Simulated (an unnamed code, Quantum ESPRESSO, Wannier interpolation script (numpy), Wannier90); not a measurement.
# NbRh: spin Hall conductivity from Wannier functions, part 2 of 2

How well does NbRh turn a charge current into a spin current?

Quantum ESPRESSO and Wannier90; PBE, plane waves, spinors with spin–orbit coupling; Wannier interpolation.

So far. Step 2 (SCF on spinors): The run, held to time reversal, converged; its Fermi energy lies at 20.94 eV on this program's zero.

## (7) Check of the interpolation

Level of this step: PBE plane-wave DFT on spinors with spin-orbit coupling, PseudoDojo norm-conserving fully relativistic potentials; Wannier interpolation (Wannier90).

Before any sum the model is held against the path.

File w.win:

```
(the same file with)
geninterp = true
```

Started as:

```
OMP_NUM_THREADS=1 postw90.x w > geninterp.out
```

The program printed:

```text
[excerpt: banners, tables of k-points and intermediate centres left out]
                                    SYSTEM
                                    ------
                              Lattice Vectors (Ang)
                    a_1     2.842000   0.000000   0.000000
                    a_2     0.000000   2.842000   0.000000
                    a_3     0.000000   0.000000   3.809000
                   Unit Cell Volume:      30.76516  (Ang^3)
                        Reciprocal-Space Vectors (Ang^-1)
                    b_1     2.210832   0.000000   0.000000
                    b_2     0.000000   2.210832   0.000000
                    b_3     0.000000   0.000000   1.649563
 *----------------------------------------------------------------------------*
 |   Site       Fractional Coordinate          Cartesian Coordinate (Ang)     |
 +----------------------------------------------------------------------------+
 | nb   1   0.00000   0.00000   0.00000   |    0.00000   0.00000   0.00000    |
 | rh   1   0.50000   0.50000   0.50000   |    1.42100   1.42100   1.90450    |
 *----------------------------------------------------------------------------*
 *-------------------------------- POSTW90 -----------------------------------*
 |  Number of Wannier Functions               :                36             |
 |  Number of electrons per state             :                 1             |
 |  Scissor shift applied to conduction bands :             0.000             |
 |  Number of valence bands                   :       not defined             |
 |  Fermi energy (eV)                         :             0.000             |
 |  Output verbosity (1=low, 5=high)          :                 1             |
 |  Timing Level (1=low, 5=high)              :                 1             |
[... cut ...]
 *----------------------------------------------------------------------------*
 *----------------------------------------------------------------------------*
 *------------------------Generic Band Interpolation--------------------------*
 |  Compute Properties at given k-points      :                 T             |
 |  Calculate band gradients                  :                 F             |
 |  Write data into a single file             :                 T             |
 *----------------------------------------------------------------------------*
 *---------------------------------- K-MESH ----------------------------------*
 +----------------------------------------------------------------------------+
 |                    Distance to Nearest-Neighbour Shells                    |
 |                    ------------------------------------                    |
 |          Shell             Distance (Ang^-1)          Multiplicity         |
 |          -----             -----------------          ------------         |
 +----------------------------------------------------------------------------+
 | The b-vectors are chosen automatically                                     |
 | The following shells are used:                       1,  2                 |
 +----------------------------------------------------------------------------+
 |                        Shell   # Nearest-Neighbours                        |
 |                        -----   --------------------                        |
 |                          1               2                                 |
 |                          2               4                                 |
 +----------------------------------------------------------------------------+
 | Completeness relation is fully satisfied [Eq. (B1), PRB 56, 12847 (1997)]  |
 +----------------------------------------------------------------------------+
 |                  b_k Vectors (Ang^-1) and Weights (Ang^2)                  |
 |                  ----------------------------------------                  |
 |            No.         b_k(x)      b_k(y)      b_k(z)        w_b           |
 |            ---        --------------------------------     --------        |
 +----------------------------------------------------------------------------+
 |                           b_k Directions (Ang^-1)                          |
 |                           -----------------------                          |
 |            No.           x           y           z                         |
 |            ---        --------------------------------                     |
 +----------------------------------------------------------------------------+
 Reading restart information from file w.chk :
 written on   at 20:33:47 ... done
 *---------------------------------------------------------------------------*
 |                      Generic Band Interpolation routines                  |
 *---------------------------------------------------------------------------*
 |                                All done.                                  |
 *---------------------------------------------------------------------------*
 *===========================================================================*
 *===========================================================================*
 All done: postw90 exiting
```

Wannier model against the run's bands. Electronic bands along the path, in eV, zero at the Fermi level; # counts the bands kept:

| point | #9 | #10 | #11 | #12 | #13 | #14 | #15 | #16 |
| --- | --- | --- | --- | --- | --- | --- | --- | --- |
| Γ | -2.23 | -2.23 | -0.98 | -0.98 | -0.67 | -0.67 | 1.19 | 1.19 |
| halfway | -1.88 | -1.88 | -1.31 | -1.31 | -0.59 | -0.59 | 0.11 | 0.11 |
| X | -1.84 | -1.84 | -1.58 | -1.58 | -1.45 | -1.45 | -1.30 | -1.30 |
| halfway | -2.15 | -2.15 | -0.06 | -0.06 | 1.14 | 1.14 | 1.56 | 1.56 |
| M | 0.54 | 0.54 | 1.35 | 1.35 | 3.58 | 3.58 | 3.66 | 3.66 |
| halfway | -2.78 | -2.78 | -1.67 | -1.67 | 0.66 | 0.66 | 0.94 | 0.94 |
| Γ | -2.23 | -2.23 | -0.98 | -0.98 | -0.67 | -0.67 | 1.19 | 1.19 |
| halfway | -1.93 | -1.93 | -1.61 | -1.61 | -0.62 | -0.62 | 0.21 | 0.21 |
| Z | -1.78 | -1.78 | -1.48 | -1.48 | -1.37 | -1.37 | -0.53 | -0.53 |
| halfway | -1.90 | -1.90 | -1.76 | -1.76 | -1.46 | -1.46 | -0.61 | -0.61 |
| R | -2.29 | -2.29 | -0.43 | -0.43 | 0.98 | 0.98 | 1.02 | 1.02 |

The same for DFT:

| point | #9 | #10 | #11 | #12 | #13 | #14 | #15 | #16 |
| --- | --- | --- | --- | --- | --- | --- | --- | --- |
| Γ | -2.23 | -2.23 | -0.98 | -0.98 | -0.67 | -0.67 | 1.19 | 1.19 |
| X | -1.84 | -1.84 | -1.60 | -1.60 | -1.46 | -1.46 | -1.30 | -1.30 |
| M | 0.52 | 0.52 | 1.36 | 1.36 | 3.33 | 3.33 | 3.41 | 3.41 |
| Γ | -2.23 | -2.23 | -0.98 | -0.98 | -0.67 | -0.67 | 1.19 | 1.19 |
| Z | -1.78 | -1.78 | -1.48 | -1.48 | -1.37 | -1.37 | -0.53 | -0.53 |
| R | -2.29 | -2.29 | -0.42 | -0.42 | 1.01 | 1.01 | 1.07 | 1.07 |

Numbers from this step:

* miss along the path near the Fermi energy, r.m.s.: 0.0271 eV
* miss along the path near the Fermi energy, largest: 0.2137 eV

## (8) Berry-phase sums

Now the model is summed over the zone. Several meshes show the convergence; the finer ones use the symmetry of the state to skip equivalent points.

A script takes Wannier90's subspace and gauge as they are, with no iterations of its own, and reads the exact spin matrices. Pairs of states closer than 0.02 eV are damped in the spin and orbital sums (the key broadening serves the optics alone). Meshes are rounded to multiples of the Wannier mesh, and the results are averaged over the point group, which imposes its zeros and equalities. The key l_leaves_out drops the listed p shells from the orbital operator. 

File berry.in:

```
seed = w
model = wannier90
reduce_mesh = true
fermi_energy = 20.94440
temperature = 300
threads = 2
electrons = 14
meshes = 20 20 16  40 40 32  60 60 48
outer_window = 13.66 62.14
frozen_window = 13.66 23.94
l_leaves_out = 2 5  # p shells of the metals
broadening = 0.2
```

Started as:

```
python berry.py berry.in
```

The program printed:

```text
Wannier interpolation of Berry-phase quantities

 bands 74, functions 36, k-points 100 (5 5 4), neighbours 6
 states in the outer window: 64 to 72; frozen: 16 to 22
 subspace: Omega_I = 32.6175 A^2 [...]; least singular value of the projections 5.44e-02; [...]; share on the trial orbitals 0.9777
 total spread 55.9458 A^2
   n      centre (A)                     spread (A^2)
   1    0.0000    0.0000    0.0000     2.5136
   2    0.0000    0.0000    0.0000     2.5136
   3    0.0000    0.0000    0.0000     2.6296
   4    0.0000    0.0000    0.0000     2.6296
   5    0.0000    0.0000    0.0000     2.6727
   6    0.0000    0.0000    0.0000     2.6727
[...]
sums are averaged over 32 operations of the point group (16 with time reversal)
 Fermi level of the model for 14 electrons at 300 K: 20.9617 eV (+17 meV from the typed one)
 model ready after 9 s

 anomalous Hall conductivity at the Fermi level (S/cm)
   mesh            T = 0: yz          zx          xy    |  T: yz          zx          xy       seconds   points summed
   20   20   16          0.0         0.0         0.0  |         0.0         0.0         0.0       9.4      6400
   40   40   32          0.0         0.0         0.0  |         0.0         0.0         0.0      11.1      7500
   60   60   48          0.0         0.0         0.0  |         0.0         0.0         0.0      28.3     19600
 mesh 20 20 16: spin Hall z:xy x:yz y:zx     206.2      50.2       6.2; orbital    3694.4    4150.1    3532.9; Nernst   0.000   0.000   0.000
 mesh 40 40 32: spin Hall z:xy x:yz y:zx     120.7      54.0      26.7; orbital    3824.0    4168.0    3283.6; Nernst   0.000   0.000   0.000
 mesh 60 60 48: spin Hall z:xy x:yz y:zx      40.9      53.2      22.3; orbital    3992.3    4132.3    3063.7; Nernst   0.000   0.000   0.000
 largest part removed by the averaging on the shifted mesh 20 20 16 (noise of model and mesh): ahc 0, shc 48, ohc 217

 at the Fermi level, T = 300 K: states below 14.003, density of states 1.597 /eV a cell
[...]
plasma energies xx yy zz (eV):    7.473    7.473    7.613
[...]
spin Hall conductivity ((hbar/e) S/cm); rows current, columns field
   x         0.0        0.0        0.0
             0.0        0.0       53.2
             0.0      -22.3        0.0
   y         0.0        0.0      -53.2
             0.0        0.0        0.0
            22.3        0.0        0.0
   z         0.0       40.9        0.0
           -40.9        0.0        0.0
             0.0        0.0        0.0
 orbital (atom-centred) Hall conductivity ((hbar/e) S/cm); rows current, columns field
   x         0.0        0.0        0.0
             0.0        0.0     4132.3
             0.0    -3063.7        0.0
   y         0.0        0.0    -4132.3
             0.0        0.0        0.0
          3063.7        0.0        0.0
   z         0.0     3992.3        0.0
         -3992.3        0.0        0.0
             0.0        0.0        0.0
[...]
done after 57 s
```

Run time: 58 s. Hardware: 2 threads; peak memory 0.45 GiB; 1.9 min of CPU time.

The model follows the run's bands within 1.5 eV of the Fermi energy to 27 meV r.m.s. and 214 meV at worst, inside the 50 and 400 meV that were set as limits.

On the meshes from coarse to fine the spin Hall component z:xy at 300 K reads 206, 121 and 41 (hbar/e) S/cm. The last step changes it by about 195 %, so the sum is not converged.

T = 300 K, mesh [60, 60, 48]. Table of spin Hall conductivity by shift of the Fermi energy, zero at the neutral filling; values in (hbar/e) S/cm:

| shift of the Fermi energy (eV) | z:xy | x:yz | y:zx |
| --- | --- | --- | --- |
| -1.50 | 28.8 | 375 | 383 |
| -1.35 | 87.2 | 386 | 388 |
| -1.20 | -57.7 | 372 | 399 |
| -1.05 | -55.2 | 351 | 412 |
| -0.95 | -13.1 | 347 | 342 |
| -0.80 | 31.2 | 304 | 252 |
| -0.65 | 91.1 | 205 | 118 |
| -0.50 | 113 | 97.1 | 13.2 |
| -0.35 | 98 | 47.8 | -16.1 |
| -0.20 | 108 | 40.2 | 3.4 |
| -0.05 | 92.5 | 55 | 17.2 |
| 0.00 | 40.9 | 53.2 | 22.3 |
| 0.05 | -7 | 57.8 | 26.4 |
| 0.20 | -75 | 31.3 | -9.2 |
| 0.35 | -142 | 38.7 | -25.9 |
| 0.50 | -100 | 41.3 | 9 |
| 0.65 | -113 | 20.4 | -10.9 |
| 0.80 | -85 | 68.7 | 58 |
| 0.95 | -22.4 | 68.8 | 95.6 |
| 1.05 | 73 | 24.4 | 64.4 |
| 1.20 | 124 | 1.4 | 26.1 |
| 1.35 | 184 | -33.4 | -41 |
| 1.50 | 104 | -49.9 | -44.7 |

Lorentzian half width 0.2 eV; sound only where both levels lie in the frozen window. Interband conductivity against photon energy:

| photon energy (eV) | Re xx = Re yy (S/cm) | Re zz (S/cm) |
| --- | --- | --- |
| 0.000 | 2458 | 1337 |
| 0.200 | 2794 | 1564 |
| 0.400 | 3362 | 1791 |
| 0.600 | 3891 | 1871 |
| 0.800 | 4195 | 1912 |
| 1.000 | 4521 | 2093 |
| 1.200 | 5058 | 2551 |
| 1.400 | 6201 | 3335 |
| 1.600 | 7921 | 4416 |
| 1.800 | 9180 | 5595 |
| 2.000 | 9570 | 6675 |
| 2.200 | 9409 | 7349 |
| 2.400 | 9334 | 7314 |
| 2.600 | 9203 | 6789 |
| 2.800 | 8618 | 6542 |
| 3.000 | 7904 | 6792 |
| 3.200 | 7282 | 7507 |
| 3.400 | 7316 | 8497 |
| 3.600 | 7619 | 9361 |
| 3.800 | 7734 | 10144 |
| 4.000 | 7647 | 10753 |
| 4.200 | 7568 | 10677 |
| 4.400 | 7659 | 10612 |
| 4.600 | 8007 | 10788 |
| 4.800 | 8356 | 11009 |
| 5.000 | 8388 | 10507 |
| 5.200 | 7978 | 9041 |
| 5.400 | 7273 | 7379 |
| 5.600 | 6833 | 6218 |
| 5.800 | 6529 | 5537 |
| 6.000 | 5942 | 5099 |

## (9) Spin Hall conductivity by postw90

postw90 gives one component by its own formula, as a check of size and sign.

File w.win:

```
(the same file with)
berry = true
berry_task = shc
shc_method = qiao
berry_kmesh = 15 15 12
shc_alpha = 1
shc_beta = 2
shc_gamma = 3
kubo_adpt_smr = false
kubo_smr_fixed_en_width = 0.1
fermi_energy_min = 19.9444
fermi_energy_max = 21.9444
fermi_energy_step = 0.1
```

Started as:

```
OMP_NUM_THREADS=1 mpirun -n 2 postw90.x w > shc.out
```

The program printed:

```text
[excerpt: banners, tables of k-points and intermediate centres left out]
                                    SYSTEM
                                    ------
                              Lattice Vectors (Ang)
                    a_1     2.842000   0.000000   0.000000
                    a_2     0.000000   2.842000   0.000000
                    a_3     0.000000   0.000000   3.809000
                   Unit Cell Volume:      30.76516  (Ang^3)
                        Reciprocal-Space Vectors (Ang^-1)
                    b_1     2.210832   0.000000   0.000000
                    b_2     0.000000   2.210832   0.000000
                    b_3     0.000000   0.000000   1.649563
 *----------------------------------------------------------------------------*
 |   Site       Fractional Coordinate          Cartesian Coordinate (Ang)     |
 +----------------------------------------------------------------------------+
 | nb   1   0.00000   0.00000   0.00000   |    0.00000   0.00000   0.00000    |
 | rh   1   0.50000   0.50000   0.50000   |    1.42100   1.42100   1.90450    |
 *----------------------------------------------------------------------------*
 *-------------------------------- POSTW90 -----------------------------------*
 |  Number of Wannier Functions               :                36             |
 |  Number of electrons per state             :                 1             |
 |  Scissor shift applied to conduction bands :             0.000             |
 |  Number of valence bands                   :       not defined             |
 |  Fermi energy     :      21 steps from   19.944 to   21.944 eV             |
 |  Output verbosity (1=low, 5=high)          :                 1             |
 |  Timing Level (1=low, 5=high)              :                 1             |
[... cut ...]
 +----------------------------------------------------------------------------+
 | Completeness relation is fully satisfied [Eq. (B1), PRB 56, 12847 (1997)]  |
 +----------------------------------------------------------------------------+
 |                  b_k Vectors (Ang^-1) and Weights (Ang^2)                  |
 |                  ----------------------------------------                  |
 |            No.         b_k(x)      b_k(y)      b_k(z)        w_b           |
 |            ---        --------------------------------     --------        |
 +----------------------------------------------------------------------------+
 |                           b_k Directions (Ang^-1)                          |
 |                           -----------------------                          |
 |            No.           x           y           z                         |
 |            ---        --------------------------------                     |
 +----------------------------------------------------------------------------+
 Reading restart information from file w.chk :
 written on   at 20:33:47 ... done
 Reading overlaps from w.mmn in get_AA_R
 Reading spin matrices from w.spn in get_SS_R : Created
 Reading spin matrices from w.spn in get_SHC_R : Created
 Reading overlaps from w.mmn in get_SHC_R
 Properties calculated in module  b e r r y
   * Spin Hall Conductivity
     Qiao's SHC (Phys.Rev.B 98.214402)
     Fermi energy scan
 Calculation started
 Interpolation grid: 15 15 12
 Using fixed smearing
       fixed smearing width    0.100 eV
 Output data files related to Spin Hall conductivity:
   * w-shc-fermiscan.dat
 All done: postw90 exiting
```

T = 0 K, mesh [15, 15, 12]. The spin Hall conductivity, z:xy by shift of the Fermi energy, zero at the Fermi energy typed for the model:

| shift of the Fermi energy (eV) | spin Hall conductivity, z:xy ((hbar/e) S/cm) |
| --- | --- |
| -1.000 | -150 |
| -0.900 | 79.9 |
| -0.800 | 90.4 |
| -0.700 | 17.1 |
| -0.600 | 33.4 |
| -0.500 | 61.9 |
| -0.400 | 38.7 |
| -0.300 | 79.3 |
| -0.200 | 91.8 |
| -0.100 | -2.4 |
| 0.000 | -88.5 |
| 0.100 | -112 |
| 0.200 | -29.5 |
| 0.300 | -244 |
| 0.400 | -92.9 |
| 0.500 | -21.3 |
| 0.600 | 53.1 |
| 0.700 | -48.5 |
| 0.800 | -71.6 |
| 0.900 | -5.1 |
| 1.000 | -4.8 |

The scan is centred on the Fermi energy typed for the model. At zero temperature and on this coarse mesh it is a rough check: at zero shift it gives -88.5, and the dense sum at 300 K gave 40.9 for this component. The two also damp close pairs of states differently (0.1 and 0.02 eV), which matters where spin–orbit splittings are that small.

## (10) Summary of results

```
spin Hall conductivity z:xy (spin:current,field) at 300 K : 41 (hbar/e) S/cm
Wannier functions                                         : 36, miss along the path 27 meV r.m.s. near the Fermi energy
```

In words: The spin Hall conductivity z:xy is 41 (hbar/e) S/cm (in doubt, see below). Within ±1.0 eV this spin Hall component is largest in size, about -160, with the Fermi energy shifted by 0.40 eV, and it changes sign in that range; away from zero shift the mesh wasn't checked. In doubt: the spin Hall value (not converged in the mesh; on the coarsest mesh the averaging over the point group removed a part that isn't small against it). Only the intrinsic part is computed; wherever there are carriers, scattering adds side-jump and skew parts of either sign.

[Logs and program files are shortened in this print: banners, set-up blocks, solver, clock and traceback lines can be left out without a mark of their own.]

[Logs are printed without paths, hosts, clocks, repeated set-up lines and the standing remarks that a program may print on its own settings, such as how far it seeks lower states.]

[Hosts, paths, dates, database ids (printed as entryN), source tags and the programs' standing remarks are cut or masked in the printed files.]

[Where a cell is said to come from a database of computed structures, the database is the Materials Project.]

[Lattice constants of own cells that a recipe calls measured were typed without a cited source.]

[This study's Quantum ESPRESSO runs used version 7.5.]
